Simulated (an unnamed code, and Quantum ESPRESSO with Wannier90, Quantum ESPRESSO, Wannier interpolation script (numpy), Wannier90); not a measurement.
## AgPd: Hall conductivities by two programs

The same cell of AgPd goes through two programs. Which numbers are robust?

Calculated with the unnamed code, and Quantum ESPRESSO with Wannier90; PBE, plane waves, spinors with spin–orbit coupling; Wannier interpolation.

In doubt: a PseudoDojo file used here is known to give poor structures and forces (steps 5, 6, 7), which bears on pressures, cells, forces and phonons.

**1. Starting point**

The structure is hexagonal, space group P-6m2 (No. 187). The conventional cell has a = 2.814 Å, b = 2.814 Å, c = 4.679 Å, α = 90.00°, β = 90.00°, γ = 120.00°. Ag has 6 Ag at 2.81 Å and 6 Pd at 2.85 Å nearest. Nearest to Pd lie 6 Pd at 2.81 Å and 6 Ag at 2.85 Å. Farther neighbours are not listed.

The cell is taken from the Materials Project. The cell comes from a database of computed structures and need not be a phase that has been made.

**2. SCF on spinors, the unnamed code**

A spin Hall current needs spin–orbit coupling here, so the states are spinors from the start. The run fixes the density and the energy scale for the windows of the Wannier step. A path through the zone is solved too, as a test for the model.

input.yaml

```yaml
crystal:
  lattice:
    - [2.8140808407, 0.0, 0.0]
    - [-1.4070404204, 2.4370654964, 0.0]
    - [0.0, 0.0, 4.67899081]
  atoms:
    - { symbol: Ag, position: [0.0, 0.0, 0.5] }
    - { symbol: Pd, position: [0.66666667, 0.33333333, 0.0] }
kpoints:
  mp_grid: { grid: [9, 9, 5] }
  band_path:
    path:
      - [0.0, 0.0, 0.0]
      - [0.5, 0.0, 0.0]
      - [0.3333333333, 0.3333333333, 0.0]
      - [0.0, 0.0, 0.0]
      - [0.0, 0.0, 0.5]
      - [0.5, 0.0, 0.5]
    npoints: 15
scf:
  occupations: { method: fermi_dirac, width: 0.05 }
  n_extra_bands: 17
  max_iter: 120
hamiltonian:
  xc: pbe
magnetization:
  noncollinear: true
  spin_orbit: true
output:
  write_bands: true
  eigenvalues: true
checkpoint:
  write: ck
basis:
  ecutwfc: "450 eV"
```

Command:

```
$ dft run input.yaml --threads 2 --pin off --max-ram 6144MiB --backend cpu --events-out ev --progress --plain --runs-dir out
```

Numbers of over 12 decimals in the logs are rounded to 6 here.

Log:

```text
scf.n_extra_bands = 17 over 37 filled bands (N_el = 37.0): the run solves 54 bands
Engine: dft, aarch64-unknown-linux-gnu
Pseudopotentials: kind: paw_fr
Pseudopotential: Ag, paw_fr, valence charge 19, recommended cutoff 420 eV (normal), Ag.paw#standard-fr
Pseudopotential: Pd, paw_fr, valence charge 18, recommended cutoff 420 eV (normal), Pd.paw#standard-fr
Functional definition: PBE
[...]
k-point 0: bands = [... 33 lower, 15.9749, 17.2343, 17.2343, 17.4649, 17.4649, 18.3968, 18.3968, 23.3897, ... 13 higher]
  k-point 1: bands = [... 33 lower, 16.0470, 17.0156, 17.0156, 17.2841, 17.2841, 17.4365, 17.4575, 25.2679, ... 13 higher]
  k-point 2: bands = [... 33 lower, 15.9318, 16.1830, 16.1830, 17.2143, 17.2143, 17.3984, 17.4131, 28.7320, ... 13 higher]
  k-point 35: bands = [... 33 lower, 16.5412, 17.3056, 17.3376, 23.0978, 23.2360, 23.9508, 24.0026, 24.4270, ... 13 higher]
[key lines of the parts left out:]
SCF converged after 10 iterations
Magnetization: |M| = 0.0000 μB,  M = (+0.0000, +0.0000, +0.0000) μB
Free energy (F): -14567.942510 eV
Fermi energy:    18.053963 eV
```

Elapsed: 20 s, on 2 threads of Arm Neoverse V1, shared host; peak memory 0.47 GiB.

Numbers from this step:

```
Fermi energy : 18.05 eV
```

The run, held to time reversal, converged; its Fermi energy lies at 18.05 eV on this program's zero.

**3. The Wannier set**

The dense sums are done on a tight-binding model made from this coarse mesh. The frozen window covers the Fermi energy, where the model has to be best; the outer window reaches high to give the trial orbitals states to project on.

Trial orbitals: Ag 5s, Ag 5p, Ag 4d, Pd 5s, Pd 5p and Pd 4d (36 spinor functions). The windows are counted from the Fermi energy of the run before: outer to 39.1 eV above it, frozen to 3.0 eV.

input.yaml, the sections that differ from step 2:

```yaml
kpoints:
  mp_grid: { grid: [9, 9, 5] }
checkpoint:
  read: ck
output:
  wannier:
    kmesh: [6, 6, 3]
    projections:
      - { species: Ag, l: s, shell: 5 }
      - { species: Ag, l: p, shell: 5 }
      - { species: Ag, l: d, shell: 4 }
      - { species: Pd, l: s, shell: 5 }
      - { species: Pd, l: p, shell: 5 }
      - { species: Pd, l: d, shell: 4 }
    seedname: w
    disentanglement: { window: [10.65, 57.16], frozen_window: [10.65, 21.05] }
# crystal, scf, hamiltonian, magnetization, basis: as in step 2
```

Log:

```text
Ag: the file doesn't list 5p, so it is added from the neutral free atom; the dataset's partial waves leave at most 1.1e-2 of an orbital's norm unspanned inside its sphere
Pd: the file doesn't list 5s, so it is added from the neutral free atom; the dataset's partial waves leave at most 7.1e-5 of an orbital's norm unspanned inside its sphere
[...]
k-point 0: bands = [... 33 lower, 15.9749, 17.2343, 17.2343, 17.4649, 17.4649, 18.3968, 18.3968, 23.3897, ... 13 higher]
  k-point 1: bands = [... 33 lower, 16.0470, 17.0156, 17.0156, 17.2841, 17.2841, 17.4365, 17.4575, 25.2679, ... 13 higher]
  k-point 2: bands = [... 33 lower, 15.9318, 16.1830, 16.1830, 17.2143, 17.2143, 17.3984, 17.4131, 28.7320, ... 13 higher]
  k-point 35: bands = [... 33 lower, 16.5412, 17.3056, 17.3376, 23.0978, 23.2360, 23.9508, 24.0026, 24.4270, ... 13 higher]
[key lines of the parts left out:]
SCF converged after 3 iterations
Magnetization: |M| = 0.0000 μB,  M = (+0.0000, +0.0000, +0.0000) μB
Free energy (F): -14567.942510 eV
Fermi energy:    18.053955 eV
```

The job ended after 46 s (2 threads; peak memory 0.93 GiB; 85 s of CPU time).

The run wrote the overlaps, projections and energies for the next step.

**4. Sums over the zone**

The spin Berry curvature peaks sharply where spin–orbit coupling splits states near the Fermi energy, so the sum is repeated on finer meshes, and a temperature smooths the occupation step.

A script picks the subspace from the projections, lowers the spread by a short descent, and takes spin and orbital operators from the orthonormalised projections. Pairs of states closer than 0.02 eV are damped in the spin and orbital sums (the key broadening serves the optics alone). Meshes are rounded to multiples of the Wannier mesh, and the results are averaged over the point group, which imposes its zeros and equalities. The tops of the windows are set anew from the energies on the Wannier mesh. The key l_leaves_out drops the listed p shells from the orbital operator. 

berry.in

```
seed = w
model = projections
fermi_energy = 18.05396
temperature = 300
threads = 2
electrons = 21
meshes = 24 24 12  48 48 24  72 72 36
reduce_mesh = true
outer_window = 10.65 56.41
frozen_window = 10.65 21.05
subspace_iterations = 15
spread_steps = 150
start = atomic
l_leaves_out = 2 5  # p shells of the metals
broadening = 0.1
plane = -0.0 -0.5 -0.5  0 1 0  0 0 1
plane_points = 61
node_window = 0.2
node_mesh = 14
bands_file = bands.tsv
path = 0 0 0  0.5 -0 0  0.33333333 0.33333333 0  0 0 0  0 0 0.5  0.5 -0 0.5
check_window = 1.5
```

Command:

```
$ python berry.py berry.in
```

Log:

```text
Wannier interpolation of Berry-phase quantities

 bands 86, functions 36, k-points 108 (6 6 3), neighbours 8
 states in the outer window: 62 to 69; frozen: 20 to 24
 subspace: Omega_I = 27.1102 A^2 after 15 iterations; least singular value of the projections 5.17e-02; spread descent 150 steps; share on the trial orbitals 0.9906
 total spread 35.1490 A^2
   n      centre (A)                     spread (A^2)
   1   -0.2694   -0.4585    2.0614     1.0721
   2   -0.3762   -0.5068    2.1195     1.0969
   3   -0.1011   -0.3658    2.8152     1.0503
   4   -0.0228   -0.3160    2.8083     1.0489
   5    0.6030   -0.3131    2.2000     1.0971
   6    0.5723   -0.3421    2.1961     1.1189
[...]
sums are averaged over 24 operations of the point group (12 with time reversal)
 Fermi level of the model for 21 electrons at 300 K: 18.0120 eV (-42 meV from the typed one)

 bands on the path within 1.5 eV of the Fermi level: miss against the run's own, r.m.s. 8.7 meV, largest 56 meV (801 levels)
 model ready after 40 s

 anomalous Hall conductivity at the Fermi level (S/cm)
   mesh            T = 0: yz          zx          xy    |  T: yz          zx          xy       seconds   points summed
   24   24   12          0.0         0.0         0.0  |         0.0         0.0         0.0      11.0      6912
   48   48   24          0.0         0.0         0.0  |         0.0         0.0         0.0       8.2      5400
   72   72   36          0.0         0.0         0.0  |         0.0         0.0         0.0      21.2     14364
 mesh 24 24 12: spin Hall z:xy x:yz y:zx     671.9     516.4     586.1; orbital     -46.8    -415.9    -125.3; Nernst   0.000   0.000   0.000
 mesh 48 48 24: spin Hall z:xy x:yz y:zx     835.0     545.5     603.0; orbital    -203.1    -259.5    -216.0; Nernst   0.000   0.000   0.000
 mesh 72 72 36: spin Hall z:xy x:yz y:zx     906.5     501.4     588.3; orbital    -146.5    -364.1    -186.0; Nernst   0.000   0.000   0.000
 largest part removed by the averaging on the shifted mesh 24 24 12 (noise of model and mesh): ahc 10, shc 153, ohc 161

 at the Fermi level, T = 300 K: states below 21.000, density of states 1.094 /eV a cell
[...]
plasma energies xx yy zz (eV):    6.385    6.385    5.494
[...]
spin Hall conductivity ((hbar/e) S/cm); rows current, columns field
   x         0.0        0.0        0.0
             0.0        0.0      501.4
             0.0     -588.3        0.0
   y         0.0        0.0     -501.4
             0.0        0.0        0.0
           588.3        0.0        0.0
   z         0.0      906.5        0.0
          -906.5        0.0        0.0
             0.0        0.0        0.0
 orbital (atom-centred) Hall conductivity ((hbar/e) S/cm); rows current, columns field
   x         0.0        0.0        0.0
             0.0        0.0     -364.1
             0.0      186.0        0.0
   y         0.0        0.0      364.1
             0.0        0.0        0.0
          -186.0        0.0        0.0
   z         0.0     -146.5        0.0
           146.5        0.0        0.0
             0.0        0.0        0.0
[...]
curvature map on 61 x 61 points: largest |Omega| x y z (A^2)      252.1     4483.3     8523.3

 touching points of neighbouring bands within 0.2 eV: 21 found (5 s; the search isn't exhaustive)
    k (fractional)              lower band  E-EF (eV)  Chern number
   0.2958   0.0897  -0.0010       21      -0.102 line or unresolved
   0.0814   0.3000  -0.0030       21      -0.149 line or unresolved
   0.0000   0.5000   0.0000       19       0.143 line or unresolved
   0.5000   0.0000   0.0000       19       0.143 line or unresolved
  -0.0687  -0.4668   0.3176       19      -0.174 line or unresolved
   0.0003   0.4918  -0.4972       19       0.145 line or unresolved
   0.4645   0.0004   0.4998       19       0.113 line or unresolved
   0.0716   0.4613   0.3176       19      -0.194 line or unresolved
  -0.4103   0.4104  -0.3075       19      -0.106 line or unresolved
  -0.4101   0.0000  -0.3586       19      -0.085 line or unresolved
  -0.4652  -0.4626  -0.3198       19      -0.199 line or unresolved
   0.4667   0.4615   0.3197       19      -0.196 line or unresolved
   0.4104  -0.4107  -0.3505       19      -0.085 line or unresolved
   0.4162  -0.4161   0.4796       19      -0.039 line or unresolved
   0.5000  -0.5000   0.0000       19       0.143 line or unresolved
  -0.0206  -0.3234  -0.4992       22       0.092       +1
  -0.3275  -0.0200  -0.4982       22       0.133 line or unresolved
   0.3197  -0.3452  -0.4991       22       0.092       -1
  -0.3451   0.3206   0.4992       22       0.092       +1
  -0.3465   0.0125  -0.4980       22       0.147       -1
   0.0157  -0.3430   0.4983       22       0.093       +1

 done after 92 s
```

Wall time 93 s (2 threads); peak memory 0.53 GiB; 2.3 min of CPU time.

Counting electrons on the dense mesh moves the Fermi energy by -42 meV from the typed one; the mesh and smearing of the self-consistent run and the miss of the model all enter. All sums of the script use the moved value.

The model follows the run's bands within 1.5 eV of the Fermi energy to 8.7 meV r.m.s. and 56 meV at worst, inside the 50 and 400 meV that were set as limits.

On the meshes from coarse to fine the spin Hall component z:xy at 300 K reads 672, 835 and 906 (hbar/e) S/cm. The last step changes it by about 8 %.

T = 300 K, mesh [72, 72, 36]. The spin Hall conductivity by shift of the Fermi energy, zero at the neutral filling; values in (hbar/e) S/cm:

```tsv
shift of the Fermi energy (eV)	z:xy	x:yz	y:zx
-1.50	121	-108	831
-1.40	97.8	-108	1007
-1.30	-76.1	-272	1053
-1.20	-104	-33.2	834
-1.10	410	391	598
-1.00	695	930	592
-0.90	188	778	375
-0.80	30.3	777	536
-0.65	635	602	513
-0.55	741	352	455
-0.45	747	355	522
-0.35	718	368	529
-0.25	865	418	536
-0.15	1034	462	556
-0.05	1063	560	605
0.00	906	501	588
0.05	718	517	561
0.15	439	386	393
0.25	290	368	306
0.35	213	324	258
0.45	162	301	208
0.55	184	260	182
0.65	140	253	146
0.80	178	196	110
0.90	179	168	90.5
1.00	198	124	80.2
1.10	166	148	63.2
1.20	214	26.7	68.7
1.30	154	97.7	50.8
1.40	192	-46	65.7
1.50	152	2	39.3
```

**5. The state with spin–orbit coupling, Quantum ESPRESSO**

The second program starts from the same cell.

scf.in

```
&control
  calculation = 'scf', prefix = 'w', outdir = './tmp', pseudo_dir = './pseudo'
/
&system
  ibrav = 0, nat = 2, ntyp = 2
  ecutwfc = 70
  occupations = 'smearing', smearing = 'fd', degauss = 0.003675
  nbnd = 55
  noncolin = .true., lspinorb = .true.
/
&electrons
  conv_thr = 1e-09, mixing_beta = 0.7, mixing_mode = 'plain', electron_maxstep = 100
/
CELL_PARAMETERS angstrom
 2.81408084 0.00000000 0.00000000
 -1.40704042 2.43706550 0.00000000
 0.00000000 0.00000000 4.67899081
ATOMIC_SPECIES
 Ag 1.0 Ag.upf
 Pd 1.0 Pd.upf
ATOMIC_POSITIONS crystal
 Ag 0.00000000 0.00000000 0.50000000
 Pd 0.66666667 0.33333333 0.00000000
K_POINTS automatic
 12 12 6 0 0 0
```

Command:

```
$ OMP_NUM_THREADS=1 mpirun -n 2 pw.x -nk 2 -in scf.in > scf.out
```

Log:

```text
[excerpt: banner, timings and solver notes left out]
Program PWSCF v.7.5 starts
     bravais-lattice index     =            0
     lattice parameter (alat)  =       5.3178  a.u.
     unit-cell volume          =     216.5472 (a.u.)^3
     number of atoms/cell      =            2
     number of atomic types    =            2
     number of electrons       =        37.00
     number of Kohn-Sham states=           55
[...]
Called by electrons:
     Called by c_bands:
     Called by *egterg:
     Called by h_psi:
     General routines
     Parallel routines
=------------------------------------------------------------------------------=
   JOB DONE.
=------------------------------------------------------------------------------=
=------------------------------------------------------------------------------=
   JOB DONE.
=------------------------------------------------------------------------------=
[key lines of the parts left out:]
!    total energy              =    -580.96980883 Ry
the Fermi energy is    18.1103 ev
convergence has been achieved in  10 iterations
```

Numbers from this step:

| Property | Result |
| --- | --- |
| Fermi energy | 18.11 eV |

The run, held to time reversal, converged; its Fermi energy lies at 18.11 eV on this program's zero.

**6. States on the Wannier mesh**

This interface needs every point of a uniform mesh, without symmetry, and many empty states for the outer window.

nscf.in

```
&control
  calculation = 'nscf', prefix = 'w', outdir = './tmp', pseudo_dir = './pseudo', verbosity = 'low'
/
&system
  ibrav = 0, nat = 2, ntyp = 2
  ecutwfc = 70
  occupations = 'smearing', smearing = 'fd', degauss = 0.003675
  nbnd = 90
  noncolin = .true., lspinorb = .true.
  nosym = .true., noinv = .true.
/
&electrons
  conv_thr = 1e-09, mixing_beta = 0.7, mixing_mode = 'plain', electron_maxstep = 100, diago_full_acc = .true.
/
CELL_PARAMETERS angstrom
 2.81408084 0.00000000 0.00000000
 -1.40704042 2.43706550 0.00000000
 0.00000000 0.00000000 4.67899081
ATOMIC_SPECIES
 Ag 1.0 Ag.upf
 Pd 1.0 Pd.upf
ATOMIC_POSITIONS crystal
 Ag 0.00000000 0.00000000 0.50000000
 Pd 0.66666667 0.33333333 0.00000000
K_POINTS crystal
108
 0.0000000000 0.0000000000 0.0000000000 0.00925926
 0.0000000000 0.0000000000 0.3333333333 0.00925926
 0.0000000000 0.0000000000 0.6666666667 0.00925926
 ... (the rest of the uniform mesh)
```

Command:

```
$ OMP_NUM_THREADS=1 mpirun -n 2 pw.x -nk 2 -in nscf.in > nscf.out
```

Log:

```text
[excerpt: banner, timings and solver notes left out]
[banner, memory and clock lines left out]
     bravais-lattice index     =            0
     lattice parameter (alat)  =       5.3178  a.u.
     unit-cell volume          =     216.5472 (a.u.)^3
     number of atoms/cell      =            2
     number of atomic types    =            2
     number of electrons       =        37.00
     number of Kohn-Sham states=           90
     kinetic-energy cutoff     =      70.0000  Ry
     charge density cutoff     =     280.0000  Ry
[...]
Dense  grid:    17117 G-vectors     FFT dimensions: (  30,  30,  48)
     The potential is recalculated from file :
     ./tmp/w.save/charge-density
     Starting wfcs are   38 randomized atomic wfcs +   52 random wfcs
     Band Structure Calculation
     End of band structure calculation
     Number of k-points >= 100: set verbosity='high' to print the bands.
     the Fermi energy is    18.0788 ev
     (compare with:    18.1103 eV, computed in scf)
     XML data file, pseudopotentials, collected wavefunctions
```

**7. Overlaps, projections and spin matrices**

Overlaps between neighbouring points give spreads and the position operator; the spin matrices serve the spin current.

pw2wan.in

```
&inputpp
  outdir = './tmp', prefix = 'w', seedname = 'w'
  write_mmn = .true., write_amn = .true., write_spn = .true., spn_formatted = .true.
/
```

Command:

```
$ OMP_NUM_THREADS=1 mpirun -n 2 pw2wannier90.x -in pw2wan.in > pw2wannier90.out
```

Log:

```text
[excerpt: banner, timings and solver notes left out]
[banner, memory and clock lines left out]
     Reading nscf_save data
     ./tmp/w.save/
     IMPORTANT: XC functional enforced from input :
     Exchange-correlation= PBE
                           (   1   4   3   4   0   0   0)
     Any further DFT definition will be discarded
     Please, verify this is what you really want
     Reading collected, re-writing distributed wavefunctions
      Spin CASE ( non-collinear )
  Wannier mode is: standalone
  -----------------
  *** Reading nnkp
  -----------------
[...]
0.000000    0.000000    0.831353  1  1  1    1.000000
[... cut ...]
  *** Compute  A projections
  Number of local k points =      108
  AMN calculated
  ---------------
  *** Compute  M
  ---------------
  Number of local k points =      108
  MMN calculated
  ------------------
  *** Compute  Spin
  ------------------
  Number of local k points =      108
  SPIN calculated
  *** Orbital terms are not computed
  *** SHC terms are not computed
  ----------------
  *** Write bands
  ----------------
  *** Plot info is not printed
  *** Parity info is not printed
  ------------
  *** Stop pp
  ------------
     Internal routines:
     Internal routines:
```

(Continued in part 2 of 2.)

[Logs and program files are shortened in this print: banners, set-up blocks, solver, clock and traceback lines can be left out without a mark of their own.]

[Logs are printed without paths, hosts, clocks, repeated set-up lines and the standing remarks that a program may print on its own settings, such as how far it seeks lower states.]

[Hosts, paths, dates, database ids (printed as entryN), source tags and the programs' standing remarks are cut or masked in the printed files.]

[Where a cell is said to come from a database of computed structures, the database is the Materials Project.]

[Lattice constants of own cells that a recipe calls measured were typed without a cited source.]
